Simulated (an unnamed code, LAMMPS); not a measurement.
**A ladder of settings on Ca2+ FSI- in a fluorinated ether (TTE) and sulfolane at 330 K (167 atoms)**

Aim: see how far forces, energy, pressure and gap of Ca2+ FSI- in a fluorinated ether (TTE) and sulfolane at 330 K (167 atoms) move when the settings change, and what each change costs. A setting counts as converged where the r.m.s. difference of forces stays under 1 % of the r.m.s. force.

Main program and level: unnamed code; Kohn-Sham DFT, PBE+D3(BJ), PAW (set soft_2), plane waves.

Report form: the programs' logs are mostly left out.

### Step 1. The starting structure

The cell holds 167 atoms: 32 F, 35 C, 29 O, 52 H, 13 S, 4 N and 2 Ca. Cell: a = 12.977 Å, b = 12.977 Å, c = 12.977 Å, α = 90.0°, β = 90.0°, γ = 90.0°. 3 a fluorinated ether (TTE), 5 sulfolane, 2 Ca2+, 4 FSI- placed at random, at 1.59 g/cm³; overlaps pushed apart, then 10 ps at 550 K with divalent ions of Li, Roberts, Chakravorty and Merz (J. Chem. Theory Comput. 9, 2733 (2013)); MMFF94 bonds, angles, torsions, charges and radii (Halgren, J. Comput. Chem. 17, 490 (1996)) in harmonic and 12-6 forms; charges of ions scaled by 0.8. Snapshot after 30 ps at 330 K and fixed volume.

Limits known from the start: The network of contacts between molecules at the start is that of the classical potential that made the cell, and needn't be the one that DFT or experiment would give. The density was typed from a rule of thumb and may lie off the real one at this temperature. Only the Γ point is sampled in the main run, in a cell whose shortest periodic width is 13 Å.

### Step 2. Making the structure

A classical potential makes the cell.

This step: classical MD, divalent ions of Li, Roberts, Chakravorty and Merz (J. Chem. Theory Comput. 9, 2733 (2013)); MMFF94 bonds, angles, torsions, charges and radii (Halgren, J. Comput. Chem. 17, 490 (1996)) in harmonic and 12-6 forms; charges of ions scaled by 0.8 (LAMMPS 22 Jul 2025 - Update 4).

The input, in.lmp:

```
# Ca2+ FSI- in a fluorinated ether (TTE) and sulfolane
units real
atom_style full
boundary p p p
bond_style harmonic
angle_style harmonic
dihedral_style opls
improper_style harmonic
special_bonds lj 0 0 0.5 coul 0 0 0.75
read_data data.lmp
neigh_modify delay 0 every 1 check yes one 4000
comm_modify cutoff 12.0
timestep 0.5
thermo_style custom step time temp pe press density
thermo_modify norm yes
# push overlapping molecules apart
pair_style soft 2.6
pair_coeff * * 0.0
variable a equal ramp(1,60)
fix ad all adapt 1 pair soft a * * v_a
velocity all create 550 406381 mom yes dist gaussian
fix lim all nve/limit 0.03
fix lan all langevin 550 550 50 406382 zero yes
thermo 1000
run 3000 post no
unfix ad
pair_style lj/cut/coul/long 9.0
pair_modify mix arithmetic tail yes
pair_coeff 1 1 0.0801 2.5590   # F
pair_coeff 2 2 0.0678 3.3680   # C
pair_coeff 3 3 0.0763 3.0430   # O
pair_coeff 4 4 0.0216 2.5400   # H
pair_coeff 5 5 0.0763 3.0960   # O
pair_coeff 6 6 0.2681 3.4180   # S
# [... 20 lines left out ...]
compute msd all msd com yes
thermo 7500
fix md all nvt temp 330 330 100
run 30000 post no
print "== T330: mean square displacement over the hold $(c_msd[4]:%.2f) A^2"
unfix md
uncompute msd
write_dump all custom T330.dump id type xs ys zs modify sort id
```

Launch:

```sh
$ lmp -in in.lmp -log none -nocite
```

The input also reads data.lmp (atoms, bonds and types; not printed here).

### Step 3. Plane-wave single point

The first run fixes the reference, at a cutoff of 420 eV.

The input, input.yaml:

```yaml
crystal:
  lattice:
    - [12.97678, 0.0, 0.0]
    - [0.0, 12.97678, 0.0]
    - [0.0, 0.0, 12.97678]
  atoms:
    - { symbol: F, position: [0.44267, 0.98617, 0.66232] }
    - { symbol: C, position: [0.41542, 0.07154, 0.61043] }
    - { symbol: F, position: [0.38009, 0.02888, 0.5177] }
    - { symbol: C, position: [0.33049, 0.13542, 0.66313] }
    - { symbol: F, position: [0.25175, 0.06611, 0.68123] }
    - { symbol: F, position: [0.29063, 0.20403, 0.59676] }
    - { symbol: O, position: [0.34408, 0.18905, 0.7605] }
    - { symbol: C, position: [0.25146, 0.24629, 0.77769] }
    - { symbol: C, position: [0.2339, 0.27629, 0.89163] }
    - { symbol: F, position: [0.13344, 0.28806, 0.91933] }
    - { symbol: F, position: [0.27892, 0.36528, 0.90103] }
    - { symbol: C, position: [0.28197, 0.20364, 0.96912] }
    - { symbol: F, position: [0.28012, 0.24336, 0.06576] }
    - { symbol: F, position: [0.38492, 0.20234, 0.93858] }
    - { symbol: H, position: [0.49002, 0.10381, 0.59552] }
    - { symbol: H, position: [0.27693, 0.3091, 0.7287] }
    - { symbol: H, position: [0.18295, 0.21123, 0.74469] }
    - { symbol: H, position: [0.23959, 0.12516, 0.97535] }
    - { symbol: F, position: [0.66222, 0.80411, 0.00293] }
    - { symbol: C, position: [0.64063, 0.84362, 0.10036] }
    - { symbol: F, position: [0.54932, 0.79455, 0.12602] }
    - { symbol: C, position: [0.73008, 0.81987, 0.16876] }
    - { symbol: F, position: [0.75206, 0.72207, 0.14671] }
    - { symbol: F, position: [0.6989, 0.82135, 0.27026] }
    - { symbol: O, position: [0.82305, 0.88079, 0.15767] }
    - { symbol: C, position: [0.898, 0.86058, 0.23889] }
    - { symbol: C, position: [0.96314, 0.75938, 0.22588] }
    - { symbol: F, position: [0.97634, 0.74172, 0.12431] }
    - { symbol: F, position: [0.92196, 0.66968, 0.25853] }
    - { symbol: C, position: [0.06925, 0.77308, 0.27926] }
    - { symbol: F, position: [0.13236, 0.69107, 0.26132] }
    - { symbol: F, position: [0.0593, 0.78615, 0.38608] }
    [... 129 atom lines left out ...]
    - { symbol: S, position: [0.88429, 0.9604, 0.89547] }
    - { symbol: O, position: [0.96225, 0.90188, 0.8375] }
    - { symbol: O, position: [0.78325, 0.91584, 0.9038] }
    - { symbol: F, position: [0.87288, 0.05926, 0.82298] }
    - { symbol: Ca, position: [0.6507, 0.77136, 0.80672] }
    - { symbol: Ca, position: [0.12793, 0.93598, 0.74342] }
kpoints:
  mp_grid: { grid: [1, 1, 1] }
hamiltonian:
  xc: pbe
  dispersion: d3bj
scf:
  occupations: { method: fixed }
output:
  forces: true
  stress: true
  populations: intrinsic
  dos:
    method: { smearing: { sigma: 0.08 } }
    de: 0.1
    projected: { site_lists: { C: [C], Ca: [Ca], F: [F], H: [H], "N": ["N"] } }
  eigenvalues: true
  write_density: true
  write_potential: true
  volumetric_format: npy
```

Launch:

```sh
$ dft run input.yaml --threads 4 --pin off --max-ram 8192MiB --backend cpu --events-out ev --progress --plain --runs-dir out
```

Wall time 50 s (4 threads of Arm Neoverse V2, shared host); peak memory 3.3 GiB.

The program notes that the exchange-correlation potential is rough where the density is thin.

Read from the output:

* free energy: -68803.8692 eV
* free energy per atom: -411.9992 eV/atom
* SCF cycles: 11
* pressure: 1.874 GPa
* r.m.s. force component: 0.9686 eV/Å
* longest force: 4.28 eV/Å
* Fermi energy: -0.3603 eV
* gap (highest filled to lowest empty level): 4.927 eV

The r.m.s. force component of 0.97 eV/Å and the pressure of 1.9 GPa set the scale for the differences below.

### Step 4. Cutoff 500 eV

A higher cutoff tests whether the basis of the reference is converged. It goes from 420 to 500 eV.

Changes to input.yaml since step 3:

```diff
@@ -17,3 +17,3 @@
   stress: true
-  populations: intrinsic
+  populations: true
   dos:
@@ -23,4 +23,3 @@
   eigenvalues: true
-  write_density: true
-  write_potential: true
-  volumetric_format: npy
+basis:
+  ecutwfc: "500 eV"
```

Run time: 60 s. Hardware: 4 threads; peak memory 4 GiB; 3.9 min of CPU time.

Forces differ from the reference by 3.5 meV/Å r.m.s., 0.36 % of their size, within a tolerance of 1 %; the energy by -3.1 meV/atom.

### Step 5. Functional BLYP+D3(BJ)

BLYP pairs Becke exchange with LYP correlation, a common choice for molecules and liquids; it tends to underbind solids. Besides, the parameters of the dispersion term change with the functional.

This step: Kohn-Sham DFT, BLYP+D3(BJ), PAW (set soft_2), plane waves (unnamed code).

Changes to input.yaml since step 4:

```diff
@@ -10,3 +10,3 @@
 hamiltonian:
-  xc: pbe
+  xc: blyp
   dispersion: d3bj
@@ -23,3 +23 @@
   eigenvalues: true
-basis:
-  ecutwfc: "500 eV"
```

The job ended after 76 s (4 threads; peak memory 3.3 GiB).

Forces differ from the reference by 159 meV/Å r.m.s., 16 % of their size; the pressure by +0.67 GPa and the gap by +0.015 eV. It took 76 s and 17 cycles; the reference's time can't be set against it, since the two runs asked for unlike analyses.

### Step 6. Cutoff 300 eV

The basis is cut, and this run measures the price in accuracy. It goes from 420 to 300 eV.

This step: Kohn-Sham DFT, PBE+D3(BJ), PAW (set soft_2), plane waves (unnamed code).

Changes to input.yaml since step 5:

```diff
@@ -10,3 +10,3 @@
 hamiltonian:
-  xc: blyp
+  xc: pbe
   dispersion: d3bj
@@ -23 +23,3 @@
   eigenvalues: true
+basis:
+  ecutwfc: "300 eV"
```

Run time: 31 s. Hardware: 4 threads; peak memory 2.1 GiB.

The program notes that the cutoff lies under the one recommended for these potentials.

Forces differ from the reference by 100 meV/Å r.m.s., 10 % of their size, far over a tolerance of 1 %; the energy by +254 meV/atom, the pressure by +0.64 GPa and the gap by -0.0071 eV. The setting is coarser than the default on purpose.

### Step 7. K-mesh 2×2×2

A denser mesh tests the sampling of the Brillouin zone.

input.yaml, the sections that differ from step 6:

```yaml
kpoints:
  mp_grid: { grid: [2, 2, 2] }
output:
  forces: true
  stress: true
  populations: intrinsic
  dos:
    method: { smearing: { sigma: 0.08 } }
    de: 0.1
    projected: { site_lists: { C: [C], Ca: [Ca], F: [F], H: [H], "N": ["N"] } }
  eigenvalues: true
# crystal, hamiltonian, scf: as in step 6
# basis: removed
```

It took 11 min on 4 threads; peak memory 6.8 GiB; 43 min of CPU time.

The program notes that it cut back its work space to fit the memory limit.

Forces differ from the reference by 0.35 meV/Å r.m.s., 0.036 % of their size, well within a tolerance of 1 %; the energy by +0.26 meV/atom. It took 11 min and 11 cycles; the reference's time can't be set against it, since the two runs asked for unlike analyses.

### Step 8. Accuracy high

The program's preset is set to high. The cutoff stays at 420 eV, so this doesn't test the plane-wave basis.

Changes to input.yaml since step 7:

```diff
@@ -8,3 +8,3 @@
 kpoints:
-  mp_grid: { grid: [2, 2, 2] }
+  mp_grid: { grid: [1, 1, 1] }
 hamiltonian:
@@ -17,3 +17,3 @@
   stress: true
-  populations: intrinsic
+  populations: true
   dos:
@@ -23 +23,2 @@
   eigenvalues: true
+accuracy: high
```

Run time: 60 s. Hardware: 4 threads; peak memory 3.4 GiB.

Forces differ from the reference by 0.011 meV/Å r.m.s., 0.0012 % of their size, well within a tolerance of 1 %.

### Step 9. Functional r2SCAN+D3(BJ) (500 eV)

The meta-GGA r2SCAN uses the kinetic energy density as well as the density and its gradient. Besides, the parameters of the dispersion term change with the functional and the cutoff goes from 420 to 500 eV.

This step: Kohn-Sham DFT, r2SCAN+D3(BJ), PAW (set soft_2), plane waves (unnamed code).

Changes to input.yaml since step 8:

```diff
@@ -10,3 +10,3 @@
 hamiltonian:
-  xc: pbe
+  xc: r2scan
   dispersion: d3bj
@@ -23,2 +23 @@
   eigenvalues: true
-accuracy: high
```

Wall time 2.1 min (4 threads); peak memory 6.2 GiB.

Notices of the run: dispersion damping borrowed; published levels not confirmed.

Forces differ from the reference by 258 meV/Å r.m.s., 27 % of their size; the pressure by -2.5 GPa and the gap by +0.56 eV. It took 2.1 min and 11 cycles; the reference's time can't be set against it, since the two runs asked for unlike analyses.

### Step 10. What each setting buys

Each row is set against the plane-wave reference (Kohn-Sham DFT, PBE+D3(BJ), PAW (set soft_2), plane waves; r.m.s. force component 0.969 eV/Å). Energies are set beside the reference only for runs with its functional, potentials and electron count. The program adds a Pulay correction for the finite basis to its stress, so pressure follows the cutoff otherwise than in a code without one. Times are for 4 threads of Arm Neoverse V2, shared host. The reference's time includes grids, which some other runs skip.

```csv
run,"Δ force, r.m.s. (meV/Å)",share of r.m.s. force (%),Δ energy (meV/atom),Δ pressure (GPa),Δ gap (eV),cycles,time,host memory (GiB)
reference,-,-,-,-,-,11,50 s,3.3
cutoff 500 eV,3.48,0.360,-3.11,-0.0066,5.0e-4,11,60 s,4.0
functional BLYP+D3(BJ),159,16.4,-,0.673,0.0153,17,76 s,3.3
cutoff 300 eV,100,10.4,254,0.636,-0.0071,10,31 s,2.1
k-mesh 2×2×2,0.352,0.0364,0.258,-0.0054,-2.0e-4,11,11 min,6.8
accuracy high,0.011,0.0012,0,0,0,14,60 s,3.4
functional r2SCAN+D3(BJ) (500 eV),258,26.6,-,-2.52,0.560,11,2.1 min,6.2
```

### Step 11. The reference in detail

With the settings judged, the reference run is read for its physics.

Length of the force by element:

```
element  coordination  atoms  mean length of the force (eV/Å)  spread  least   most
      C           all     35                             1.89   0.789  0.547   4.17
     Ca           all      2                            0.511  0.0029  0.508  0.514
      F           all     32                             1.29   0.587  0.486   3.50
      H           all     52                             1.05   0.597  0.191   2.97
      N           all      4                             1.14   0.353  0.735   1.57
      O           all     29                             1.37   0.798  0.189   3.95
      S           all     13                             2.61    1.09  0.606   4.28
```

Intrinsic-atomic-orbital charges by element:

```csv
element,coordination,atoms,mean charge (e),spread,least,most
C,all,35,-0.101,0.453,-0.602,0.694
Ca,all,2,1.73,0.0024,1.72,1.73
F,all,32,-0.334,0.0873,-0.506,-0.254
H,all,52,0.202,0.0204,0.139,0.251
N,all,4,-1.02,0.0104,-1.04,-1.01
O,all,29,-0.854,0.169,-0.972,-0.360
S,all,13,2.24,0.147,2.02,2.42
```

Density of states as counts of states in windows of 1 eV (from the Fermi level), total and the larger projections:

```
from (eV)  to (eV)  total   F p   C p  H s  C s
      -18      -17    5.9   0.0   0.0  0.0  0.0
      -17      -16    2.0   0.0   0.0  0.0  0.0
      -16      -15   10.0   0.0   1.2  1.4  5.2
      -15      -14    0.0   0.0   0.0  0.0  0.0
      -14      -13    7.3   1.0   1.4  0.4  3.0
      -13      -12   14.7   0.9   2.0  2.2  7.3
      -12      -11   23.9   2.0   3.0  1.9  5.2
      -11      -10    3.2   1.5   0.4  0.1  0.5
      -10       -9   14.7   6.7   1.2  0.5  1.3
       -9       -8   36.2   9.0   9.1  4.2  4.2
       -8       -7   39.3  16.8   9.0  1.5  0.7
       -7       -6   54.5  14.2  13.9  3.9  0.5
       -6       -5   33.9   9.0   5.4  2.3  0.3
       -5       -4   74.0  31.8  14.1  5.4  0.7
       -4       -3   78.7  49.0   8.8  4.0  0.5
       -3       -2   73.4  19.9  17.7  6.9  0.6
       -2       -1   64.8   7.8   7.2  4.1  0.3
       -1        0   32.6   1.9   4.8  1.3  0.2
        0        1    0.8   0.0   0.0  0.0  0.0
        1        4    0.0   0.0   0.0  0.0  0.0
        4        5    2.3   0.2   0.0  0.0  0.0
```

The curve was stored every 0.10 eV, coarse against its broadening of 0.08 eV, so these counts are rough.

With fixed occupations the program's Fermi level is the highest filled level; weight inside the gap is the broadening of levels at its edges.

Between -26 and -18 eV lie 126 more states.

Not all projections were asked for or kept, so they needn't add up to the total.

The levels nearest the highest filled one (over half full), pooled over k-points and spins:

| level less the highest filled one (eV) | occupation |
| --- | --- |
| -0.470 | 2 |
| -0.453 | 2 |
| -0.409 | 2 |
| -0.363 | 2 |
| -0.146 | 2 |
| 0 | 2 |
| 4.93 | 0 |
| 5.07 | 0 |
| 5.21 | 0 |
| 5.34 | 0 |
| 5.43 | 0 |
| 5.49 | 0 |

Electrostatic potential energy in the bc plane at fractional x = 0.277, with atoms of F and C and H and O and S within 0.2 Å of it. With pseudopotentials it is smooth inside the atoms' cores, unlike the true potential.

Values in eV, 13 rows by 16 columns, each cell a mean:
```
  6   4 -12 -36  -9  -9  -5   6   6   6   6 -17 -29 -35  -5   5
  7   6   4  -2 -16 -25 -17   6   7   7   7   5   2   0   4   6
  6   6   3 -17 -20   2   6   7   6   5   5   6   6   5   6   6
 -3 -13  -2  -7 -16 -11   5   6   5 -15  -6   1 -19 -30   4   5
 -5 -20 -12 -16   3   5   6   6   5 -10 -19  -2  -6  -4   5   6
  6   4  -5 -26   2   6   5   5   4 -12 -28  -1   2  -6   3   6
  7   6   6   5   5   5   5   5   4   2 -13 -15   3  -3   4   7
  7   6   5 -11  -7  -1  -4   4   5   5   0 -18   4   6   7   7
  7   6   5 -13 -38 -24 -33   2   6   6   5   4   5   6   7   7
  7   7   6   4   1   2 -12   3   6   6   6   6   6   6   7   7
  7   7   7   6   6   6   5   6   6   6   6   7   7   7   7   7
  7   7   6 -10 -11   6   6   6   6   6   7   6   5   5   6   7
  6   5  -1 -30 -18   6   6   6   5   6   6   4 -14 -21  -1   6
```
Columns run along b (13.0 Å; values clipped at the 3rd and 97th percentile), rows up along c (13.0 Å). Atoms in or near the plane, at fractional coordinates: F at (0.20, 0.60), F at (0.37, 0.90), C at (0.20, 0.97), F at (0.24, 0.07), H at (0.31, 0.73), O at (0.82, 0.71), H at (0.85, 0.53), H at (0.70, 0.40), H at (0.60, 0.72), C at (0.26, 0.34), C at (0.38, 0.35), H at (0.23, 0.41), S at (0.82, 0.97).

[end of part 1 of 2]

[Logs are printed without paths, hosts, clocks, repeated set-up lines and the standing remarks that a program may print on its own settings, such as how far it seeks lower states.]

[Hosts, paths, dates, database ids (printed as entryN), source tags and the programs' standing remarks are cut or masked in the printed files.]

[The MMFF94 radii named for the starting cell were scaled by 0.96; in molecules described by MMFF94, hydrogen bound to N, O or S took a small fixed 12-6 site in their place.]
